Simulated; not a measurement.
# Site preference of a vacancy of Se in amorphous Zn12Cd27Se39 (78 atoms)

Aim: make a vacancy of Se at several sites of amorphous Zn12Cd27Se39 (78 atoms), relax each, and compare their energies.

Main program and level: unnamed code; Kohn-Sham DFT, PBEsol, PAW (set soft_1), plane waves.

## Step 1: Starting point

The cell holds 78 atoms: 12 Zn, 27 Cd and 39 Se. Cell: a = 12.774 Å, b = 12.774 Å, c = 12.774 Å, α = 90.0°, β = 90.0°, γ = 90.0°. 78 atoms (12 Zn, 27 Cd, 39 Se) placed at random at 5.5 g/cm³, melted at 2500 K for 10 ps at fixed volume with the Stillinger-Weber II-VI potential (Zhou et al., Phys. Rev. B 88, 085309 (2013)). Quenched from 2500 K to 100 K at 50 K/ps and fixed volume, held 5 ps.

What the set-up can't give: The quench rate of 50 K/ps far exceeds what a furnace or splat quench reaches, so expect more defects and frozen-in strain than in a real sample. The network of bonds at the start is that of the classical potential that made the cell, and needn't be the one that DFT or experiment would give. Sampling is at Γ alone, for a cell whose shortest periodic width is 13 Å.

## Step 2: Single point at the start

A single point comes first, to see the forces before anything moves.

input.yaml

```yaml
crystal:
  lattice:
    - [12.7745, 0.0, 0.0]
    - [0.0, 12.7745, 0.0]
    - [0.0, 0.0, 12.7745]
  atoms:
    - { symbol: Zn, position: [0.70353, 0.74701, 0.35747] }
    - { symbol: Zn, position: [0.53424, 0.34854, 0.87512] }
    - { symbol: Zn, position: [0.76329, 0.10207, 0.79228] }
    - { symbol: Zn, position: [0.5452, 0.06175, 0.2956] }
    - { symbol: Zn, position: [0.1958, 0.44164, 0.63768] }
    - { symbol: Zn, position: [0.01124, 0.30464, 0.89336] }
    - { symbol: Zn, position: [0.80886, 0.03765, 0.43263] }
    - { symbol: Zn, position: [0.51068, 0.04335, 0.974] }
    - { symbol: Zn, position: [0.45455, 0.81797, 0.18968] }
    - { symbol: Zn, position: [0.40175, 0.29305, 0.15046] }
    - { symbol: Zn, position: [0.2095, 0.45838, 0.30474] }
    - { symbol: Zn, position: [0.02008, 0.97, 0.87185] }
    - { symbol: Cd, position: [0.54951, 0.4241, 0.36484] }
    - { symbol: Cd, position: [0.5259, 0.71249, 0.88419] }
    - { symbol: Cd, position: [0.75435, 0.89262, 0.08509] }
    - { symbol: Cd, position: [0.32139, 0.1807, 0.4521] }
    - { symbol: Cd, position: [0.78271, 0.79497, 0.75022] }
    - { symbol: Cd, position: [0.86046, 0.51804, 0.52782] }
    - { symbol: Cd, position: [0.7353, 0.24437, 0.08165] }
    - { symbol: Cd, position: [0.20087, 0.08599, 0.1433] }
    - { symbol: Cd, position: [0.37091, 0.70802, 0.44321] }
    - { symbol: Cd, position: [0.26721, 0.1935, 0.85004] }
    - { symbol: Cd, position: [0.40866, 0.6247, 0.14384] }
    - { symbol: Cd, position: [0.53528, 0.92289, 0.57916] }
    - { symbol: Cd, position: [0.62214, 0.55763, 0.11348] }
    - { symbol: Cd, position: [0.11576, 0.98268, 0.35215] }
    - { symbol: Cd, position: [0.23825, 0.7112, 0.71876] }
    - { symbol: Cd, position: [0.01711, 0.25709, 0.29192] }
    - { symbol: Cd, position: [0.0623, 0.15632, 0.62382] }
    - { symbol: Cd, position: [0.79506, 0.5067, 0.83265] }
    - { symbol: Cd, position: [0.62119, 0.24664, 0.58578] }
    - { symbol: Cd, position: [0.1347, 0.74514, 0.22138] }
    - { symbol: Cd, position: [0.03168, 0.64408, 0.82106] }
    - { symbol: Cd, position: [0.92269, 0.5285, 0.14555] }
    - { symbol: Cd, position: [0.2582, 0.85767, 0.96503] }
    - { symbol: Cd, position: [0.0151, 0.81776, 0.54759] }
    - { symbol: Cd, position: [0.25098, 0.50847, 0.97088] }
    - { symbol: Cd, position: [0.29036, 0.92793, 0.66664] }
    - { symbol: Cd, position: [0.56598, 0.56696, 0.63273] }
    - { symbol: Se, position: [0.77749, 0.69364, 0.1735] }
    - { symbol: Se, position: [0.86714, 0.85389, 0.40262] }
    - { symbol: Se, position: [0.30804, 0.969, 0.45776] }
    - { symbol: Se, position: [0.2748, 0.88078, 0.1573] }
    - { symbol: Se, position: [0.36883, 0.33402, 0.96659] }
    - { symbol: Se, position: [0.54192, 0.86241, 0.36649] }
    - { symbol: Se, position: [0.59232, 0.76113, 0.7032] }
    - { symbol: Se, position: [0.34611, 0.57802, 0.60492] }
    - { symbol: Se, position: [0.5564, 0.86681, 0.02985] }
    - { symbol: Se, position: [0.73315, 0.04595, 0.23801] }
    - { symbol: Se, position: [0.25441, 0.26155, 0.64605] }
    - { symbol: Se, position: [0.77341, 0.38963, 0.66016] }
    - { symbol: Se, position: [0.90409, 0.42846, 0.32218] }
    - { symbol: Se, position: [0.92191, 0.67709, 0.65558] }
    - { symbol: Se, position: [0.93912, 0.14575, 0.14199] }
    - { symbol: Se, position: [0.13141, 0.55142, 0.148] }
    - { symbol: Se, position: [0.4386, 0.10724, 0.14277] }
    - { symbol: Se, position: [0.48537, 0.3645, 0.69122] }
    - { symbol: Se, position: [0.09772, 0.13017, 0.95346] }
    - { symbol: Se, position: [0.91096, 0.22332, 0.74716] }
    - { symbol: Se, position: [0.32798, 0.68284, 0.89391] }
    - { symbol: Se, position: [0.98379, 0.1215, 0.43736] }
    - { symbol: Se, position: [0.37938, 0.53485, 0.32499] }
    - { symbol: Se, position: [0.69302, 0.05913, 0.60645] }
    - { symbol: Se, position: [0.5172, 0.21557, 0.40947] }
    - { symbol: Se, position: [0.236, 0.26704, 0.28553] }
    - { symbol: Se, position: [0.63108, 0.18456, 0.91854] }
    - { symbol: Se, position: [0.35488, 0.0057, 0.8581] }
    - { symbol: Se, position: [0.58718, 0.36769, 0.16977] }
    - { symbol: Se, position: [0.82672, 0.94363, 0.886] }
    - { symbol: Se, position: [0.10689, 0.50105, 0.4648] }
    - { symbol: Se, position: [0.87249, 0.39001, 0.99418] }
    - { symbol: Se, position: [0.08489, 0.96262, 0.68529] }
    - { symbol: Se, position: [0.11635, 0.45819, 0.82144] }
    - { symbol: Se, position: [0.67549, 0.57349, 0.45109] }
    - { symbol: Se, position: [0.61401, 0.52368, 0.9131] }
    - { symbol: Se, position: [0.16189, 0.73083, 0.42521] }
    - { symbol: Se, position: [0.97833, 0.88968, 0.18211] }
    - { symbol: Se, position: [0.05983, 0.8024, 0.95902] }
kpoints:
  mp_grid: { grid: [1, 1, 1] }
hamiltonian:
  xc: pbesol
  pseudopotentials: { kind: paw, paw: { folder: soft_1 }, xc_functional: pbe }
scf:
  occupations: { method: gaussian, width: 0.05 }
output:
  forces: true
```

Command:

```
dft run input.yaml --threads 4 --pin off --max-ram 15872MiB --backend cpu --events-out ev --progress --plain --runs-dir out
```

Numbers of over 12 decimals in the logs are rounded to 6 here.

Output:

```text
[...]
Pseudopotentials: kind: paw
Pseudopotential: Zn, paw, valence charge 12, recommended cutoff 420 eV (normal), soft_1/Zn.paw
Pseudopotential: Cd, paw, valence charge 20, recommended cutoff 420 eV (normal), soft_1/Cd.paw
Pseudopotential: Se, paw, valence charge 16, recommended cutoff 420 eV (normal), soft_1/Se.paw
[...]
Crystal: 78 atoms, lattice volume = 2084.643 Å³
Basis set: ecut = 420 eV, 40651 PW (Γ), exchange–correlation on 180×180×180 points (8 copies of the dense FFT grid, shifted against one another)
Bands: 732, of which v1, the nominal top of the filled ones, is band 654 counted from 1 (653 counted from 0)
Symmetry: 1 space group operations
Space group: P1 (ITA 1), of the structure as read, at distance tolerance 1.3e-4 Å
k-points: 1
[...]
Initial density: superposition of atomic densities (chi_scale 0.1, normalization cell, long waves kept (reshape's long-wave potential 0.71 eV rms))
Initial wavefunctions: pseudopotential atomic-orbital guess
[...]
SCF iter   1: F=—  HF=-471949.058036 eV  |F-HF|=—  |Δ(HF+E_count)|=         —  Δρ=5.81e-2  dr2=2.37e2  ethr=3.10e-3  ⟨swp⟩=5.0  Hψ=2430  notcnv=0  defer=21
preconditioner: auto → LDOS  [insulator: Δε(μ)=0.060 eV  Ē_g=10.710 eV  σ=0.050 eV  W_gap=0.60  n_scr=586 (ndim 8)  ℏωp=21.5 eV  f_vac=0.112  D(μ)=36.11/eV (n_scr^D=178)  ε∞_Penn≈5.0  β→1.0]
[...]
SCF iter  24: F=—  HF=-471910.400766 eV  |F-HF|=—  |Δ(HF+E_count)|=   2.57e-8  Δρ=1.47e-6  dr2=1.01e-7  ethr=2.00e-11  ⟨swp⟩=2.0  Hψ=839  notcnv=0  defer=71
SCF iter  25: F=-471910.400766 eV  HF=-471910.400766 eV  |F-HF|=2.91e-8  |Δ(HF+E_count)|=   1.12e-8  Δρ=8.23e-7  dr2=3.67e-8  ethr=7.65e-12  ⟨swp⟩=3.0  Hψ=1711  notcnv=0
SCF 1 converged in 25 iterations: F = -471910.400766 eV  dr2 = 3.67e-8
[...]
SCF converged after 25 iterations
Free energy (F): -471910.400766 eV
Harris-Foulkes:  -471910.400766 eV  (|F-HF|=2.91e-8)
Internal energy: -471910.336623 eV  (E = F + TS)
E sigma→0 (E₀):  -471910.368695 eV
Entropy (-TS):   -0.064143 eV (-0.822 meV/atom)
Fermi energy:    7.606877 eV
--- Per-component energies (eV) ---
[...]
Σ components = -471910.400766   (vs F -471910.400766, Δ=0.00e0)
--- Forces (eV/Å), atoms counted from 1 ---
  atom   1  Zn     0.38635953    -0.08165710    -0.26716174
  atom   2  Zn     0.08344875     0.03750823    -0.47734541
  atom   3  Zn     0.02423785     0.07199942     0.06649743
  atom   4  Zn     0.51003717    -0.01464479    -0.36352703
[...]
atom  78  Se    -0.25957025    -0.17218575    -0.20566261
  max |Σ_I F_I| component: 2.94e-5 eV/Å
```

Wall time 1.9 min (4 threads of Arm Neoverse V1, shared host); peak memory 3.8 GiB.

Reading the cycles: dr2 is the Hartree energy of the density residual (eV), the measure of convergence; HF is the Harris–Foulkes estimate of the energy, which meets the free energy F at convergence.

The r.m.s. force at the start is 0.34 eV/Å.

## Step 3: Relaxation

With the cell held, the atoms are moved downhill towards a nearby minimum.

input.yaml

```yaml
crystal:
  lattice:
    - [12.7745, 0.0, 0.0]
    - [0.0, 12.7745, 0.0]
    - [0.0, 0.0, 12.7745]
  atoms:
    [... the 78 atom lines of step 2 ...]
kpoints:
  mp_grid: { grid: [1, 1, 1] }
hamiltonian:
  xc: pbesol
  pseudopotentials: { kind: paw, paw: { folder: soft_1 }, xc_functional: pbe }
scf:
  occupations: { method: gaussian, width: 0.05 }
output:
  forces: true
relax:
  f_tol: 0.05
  max_steps: 120
```

Output:

```text
[...]
Crystal: 78 atoms, lattice volume = 2084.643 Å³
Basis set: ecut = 420 eV, 40651 PW (Γ), exchange–correlation on 180×180×180 points (8 copies of the dense FFT grid, shifted against one another)
Bands: 785, of which v1, the nominal top of the filled ones, is band 654 counted from 1 (653 counted from 0)
Symmetry: 1 space group operations
[...]
k-points: 1
[...]
SCF iter   1: F=—  HF=-471949.061026 eV  |F-HF|=—  |Δ(HF+E_count)|=         —  Δρ=5.81e-2  dr2=2.37e2  ethr=3.10e-3  ⟨swp⟩=5.0  Hψ=2559  notcnv=0  defer=74
[...]
SCF iter  15: F=—  HF=-471910.400782 eV  |F-HF|=—  |Δ(HF+E_count)|=   1.36e-5  Δρ=3.96e-5  dr2=9.37e-5  ethr=1.46e-8  ⟨swp⟩=2.0  Hψ=839  notcnv=0  defer=124
SCF iter  16: F=-471910.400735 eV  HF=-471910.400775 eV  |F-HF|=4.01e-5  |Δ(HF+E_count)|=   7.27e-6  Δρ=2.80e-5  dr2=4.50e-5  ethr=4.78e-9  ⟨swp⟩=3.0  Hψ=1781  notcnv=0
SCF 1 converged in 16 iterations: F = -471910.400735 eV  dr2 = 4.50e-5
[...]
relax step   1: F+E_penalty+E_count = -471910.40073482 eV  Δ(F+E_penalty+E_count) = +0.000e0 eV  max|allowed force component| = 1.227e0 eV/Å  Δτ_max = 0.0000 Å  (16 SCF iters, dr2 threshold 6.25e-5 eV, accepted)
[...]
relax step   2: F+E_penalty+E_count = -471912.74788403 eV  Δ(F+E_penalty+E_count) = -2.347e0 eV  max|allowed force component| = 4.254e-1 eV/Å  Δτ_max = 0.1947 Å  (12 SCF iters, dr2 threshold 9.42e-5 eV, accepted)
[...]
relax step   3: F+E_penalty+E_count = -471913.72020089 eV  Δ(F+E_penalty+E_count) = -9.723e-1 eV  max|allowed force component| = 3.383e-1 eV/Å  Δτ_max = 0.1945 Å  (15 SCF iters, dr2 threshold 1.13e-5 eV, accepted)
relax step   4: F+E_penalty+E_count = -471914.54134633 eV  Δ(F+E_penalty+E_count) = -8.211e-1 eV  max|allowed force component| = 5.694e-1 eV/Å  Δτ_max = 0.1934 Å  (11 SCF iters, dr2 threshold 1.37e-5 eV, accepted)
relax step   5: F+E_penalty+E_count = -471915.01829003 eV  Δ(F+E_penalty+E_count) = -4.769e-1 eV  max|allowed force component| = 9.822e-1 eV/Å  Δτ_max = 0.1941 Å  (7 SCF iters, dr2 threshold 1.00e-4 eV, accepted)
relax step   6: F+E_penalty+E_count = -471915.48807810 eV  Δ(F+E_penalty+E_count) = -4.698e-1 eV  max|allowed force component| = 7.772e-1 eV/Å  Δτ_max = 0.2000 Å  (7 SCF iters, dr2 threshold 1.00e-4 eV, accepted)
relax step   7: F+E_penalty+E_count = -471916.01656633 eV  Δ(F+E_penalty+E_count) = -5.285e-1 eV  max|allowed force component| = 2.240e-1 eV/Å  Δτ_max = 0.1916 Å  (8 SCF iters, dr2 threshold 1.00e-4 eV, accepted)
relax step   8: F+E_penalty+E_count = -471916.41245654 eV  Δ(F+E_penalty+E_count) = -3.959e-1 eV  max|allowed force component| = 3.036e-1 eV/Å  Δτ_max = 0.1970 Å  (10 SCF iters, dr2 threshold 4.17e-6 eV, accepted)
relax step   9: F+E_penalty+E_count = -471916.66966703 eV  Δ(F+E_penalty+E_count) = -2.572e-1 eV  max|allowed force component| = 1.846e-1 eV/Å  Δτ_max = 0.1955 Å  (8 SCF iters, dr2 threshold 7.66e-6 eV, accepted)
relax step  10: F+E_penalty+E_count = -471916.93310257 eV  Δ(F+E_penalty+E_count) = -2.634e-1 eV  max|allowed force component| = 2.386e-1 eV/Å  Δτ_max = 0.1952 Å  (8 SCF iters, dr2 threshold 1.26e-5 eV, accepted)
relax step  11: F+E_penalty+E_count = -471917.13923272 eV  Δ(F+E_penalty+E_count) = -2.061e-1 eV  max|allowed force component| = 2.735e-1 eV/Å  Δτ_max = 0.1953 Å  (7 SCF iters, dr2 threshold 2.11e-5 eV, accepted)
relax step  12: F+E_penalty+E_count = -471917.30604017 eV  Δ(F+E_penalty+E_count) = -1.668e-1 eV  max|allowed force component| = 1.820e-1 eV/Å  Δτ_max = 0.1952 Å  (6 SCF iters, dr2 threshold 7.48e-5 eV, accepted)
relax step  13: F+E_penalty+E_count = -471917.42846341 eV  Δ(F+E_penalty+E_count) = -1.224e-1 eV  max|allowed force component| = 1.252e-1 eV/Å  Δτ_max = 0.1922 Å  (7 SCF iters, dr2 threshold 1.47e-5 eV, accepted)
relax step  14: F+E_penalty+E_count = -471917.51717392 eV  Δ(F+E_penalty+E_count) = -8.871e-2 eV  max|allowed force component| = 1.223e-1 eV/Å  Δτ_max = 0.2000 Å  (8 SCF iters, dr2 threshold 6.94e-6 eV, accepted)
relax step  15: F+E_penalty+E_count = -471917.55026616 eV  Δ(F+E_penalty+E_count) = -3.309e-2 eV  max|allowed force component| = 3.089e-1 eV/Å  Δτ_max = 0.1978 Å  (8 SCF iters, dr2 threshold 7.08e-6 eV, accepted)
relax step  16: F+E_penalty+E_count = -471917.59046902 eV  Δ(F+E_penalty+E_count) = -4.020e-2 eV  max|allowed force component| = 1.248e-1 eV/Å  Δτ_max = 0.1099 Å  (6 SCF iters, dr2 threshold 9.10e-5 eV, accepted)
relax step  17: F+E_penalty+E_count = -471917.62331931 eV  Δ(F+E_penalty+E_count) = -3.285e-2 eV  max|allowed force component| = 3.491e-1 eV/Å  Δτ_max = 0.2000 Å  (9 SCF iters, dr2 threshold 2.54e-6 eV, accepted)
relax step  18: F+E_penalty+E_count = -471917.67329623 eV  Δ(F+E_penalty+E_count) = -4.998e-2 eV  max|allowed force component| = 1.444e-1 eV/Å  Δτ_max = 0.0374 Å  (6 SCF iters, dr2 threshold 1.99e-5 eV, accepted)
relax step  19: F+E_penalty+E_count = -471917.72826245 eV  Δ(F+E_penalty+E_count) = -5.497e-2 eV  max|allowed force component| = 1.602e-1 eV/Å  Δτ_max = 0.1693 Å  (8 SCF iters, dr2 threshold 3.56e-6 eV, accepted)
relax step  20: F+E_penalty+E_count = -471917.79191514 eV  Δ(F+E_penalty+E_count) = -6.365e-2 eV  max|allowed force component| = 1.881e-1 eV/Å  Δτ_max = 0.1947 Å  (8 SCF iters, dr2 threshold 4.39e-6 eV, accepted)
relax step  21: F+E_penalty+E_count = -471917.86550170 eV  Δ(F+E_penalty+E_count) = -7.359e-2 eV  max|allowed force component| = 3.238e-1 eV/Å  Δτ_max = 0.1892 Å  (7 SCF iters, dr2 threshold 3.54e-5 eV, accepted)
relax step  22: F+E_penalty+E_count = -471917.98341508 eV  Δ(F+E_penalty+E_count) = -1.179e-1 eV  max|allowed force component| = 2.641e-1 eV/Å  Δτ_max = 0.1923 Å  (6 SCF iters, dr2 threshold 1.00e-4 eV, accepted)
relax step  23: F+E_penalty+E_count = -471918.07257301 eV  Δ(F+E_penalty+E_count) = -8.916e-2 eV  max|allowed force component| = 1.036e-1 eV/Å  Δτ_max = 0.1911 Å  (6 SCF iters, dr2 threshold 4.64e-5 eV, accepted)
relax step  24: F+E_penalty+E_count = -471918.15672136 eV  Δ(F+E_penalty+E_count) = -8.415e-2 eV  max|allowed force component| = 1.071e-1 eV/Å  Δτ_max = 0.1954 Å  (10 SCF iters, accepted)
relax step  25: F+E_penalty+E_count = -471918.23767233 eV  Δ(F+E_penalty+E_count) = -8.095e-2 eV  max|allowed force component| = 1.894e-1 eV/Å  Δτ_max = 0.1901 Å  (10 SCF iters, accepted)
relax step  26: F+E_penalty+E_count = -471918.32404847 eV  Δ(F+E_penalty+E_count) = -8.638e-2 eV  max|allowed force component| = 1.913e-1 eV/Å  Δτ_max = 0.1952 Å  (6 SCF iters, dr2 threshold 3.59e-5 eV, accepted)
relax step  27: F+E_penalty+E_count = -471918.39033288 eV  Δ(F+E_penalty+E_count) = -6.628e-2 eV  max|allowed force component| = 1.013e-1 eV/Å  Δτ_max = 0.1951 Å  (6 SCF iters, dr2 threshold 3.66e-5 eV, accepted)
relax step  28: F+E_penalty+E_count = -471918.39366815 eV  Δ(F+E_penalty+E_count) = -3.335e-3 eV  max|allowed force component| = 1.687e-1 eV/Å  Δτ_max = 0.2000 Å  (9 SCF iters, dr2 threshold 2.87e-6 eV, accepted)
relax step  29: F+E_penalty+E_count = -471918.43251513 eV  Δ(F+E_penalty+E_count) = -3.885e-2 eV  max|allowed force component| = 7.366e-2 eV/Å  Δτ_max = 0.0960 Å  (7 SCF iters, dr2 threshold 7.97e-6 eV, accepted)
relax step  30: F+E_penalty+E_count = -471918.39388659 eV  Δ(F+E_penalty+E_count) = +3.863e-2 eV  max|allowed force component| = 1.611e-1 eV/Å  Δτ_max = 0.2000 Å  (10 SCF iters, rejected (line search))
[...]
relax step  31: F+E_penalty+E_count = -471918.45512317 eV  Δ(F+E_penalty+E_count) = -2.261e-2 eV  max|allowed force component| = 2.902e-2 eV/Å  Δτ_max = 0.0971 Å  (10 SCF iters, accepted)
SCF converged after 10 iterations
Free energy (F): -471918.455123 eV
[...]
Internal energy: -471918.455123 eV  (E = F + TS)
E sigma→0 (E₀):  -471918.455123 eV
Fermi energy:    7.659146 eV
[...]
Σ components = -471918.455123   (vs F -471918.455123, Δ=0.00e0)
--- Forces (eV/Å), atoms counted from 1 ---
  atom   1  Zn     0.00615672    -0.00364268    -0.00355344
  atom   2  Zn    -0.00359062     0.00254255    -0.00199149
  atom   3  Zn    -0.00335689     0.00399509    -0.00361114
  atom   4  Zn    -0.00246775    -0.00883564     0.00991382
[...]
atom  78  Se     0.01216480    -0.01141886    -0.00199902
  max |Σ_I F_I| component: 4.50e-5 eV/Å
--- Relaxed structure (31 steps of the walk, 30 accepted, 0 SCFs on fresh bases) ---
  F+E_penalty+E_count = -471918.45512317 eV   max|allowed force component| = 2.902e-2 eV/Å
  atoms:
    - { symbol: Zn, position: [0.704049, 0.696558, 0.386799] }
    - { symbol: Zn, position: [0.530287, 0.351459, 0.863371] }
    - { symbol: Zn, position: [0.750177, 0.091523, 0.787664] }
    - { symbol: Zn, position: [0.543231, 0.136596, 0.278821] }
[...]
- { symbol: Se, position: [0.081734, 0.808696, 0.948351] }
```

The job ended after 26 min (4 threads; peak memory 3.9 GiB; 1.7 h of CPU time).

The relaxation converged after 31 steps, 8.05 eV below its start, with a largest force component of 0.029 eV/Å.

(Continued in part 2 of 2.)

[Logs are printed without paths, hosts, clocks, repeated set-up lines and the standing remarks that a program may print on its own settings, such as how far it seeks lower states.]

[Hosts, paths, dates, database ids (printed as entryN), source tags and the programs' standing remarks are cut or masked in the printed files.]
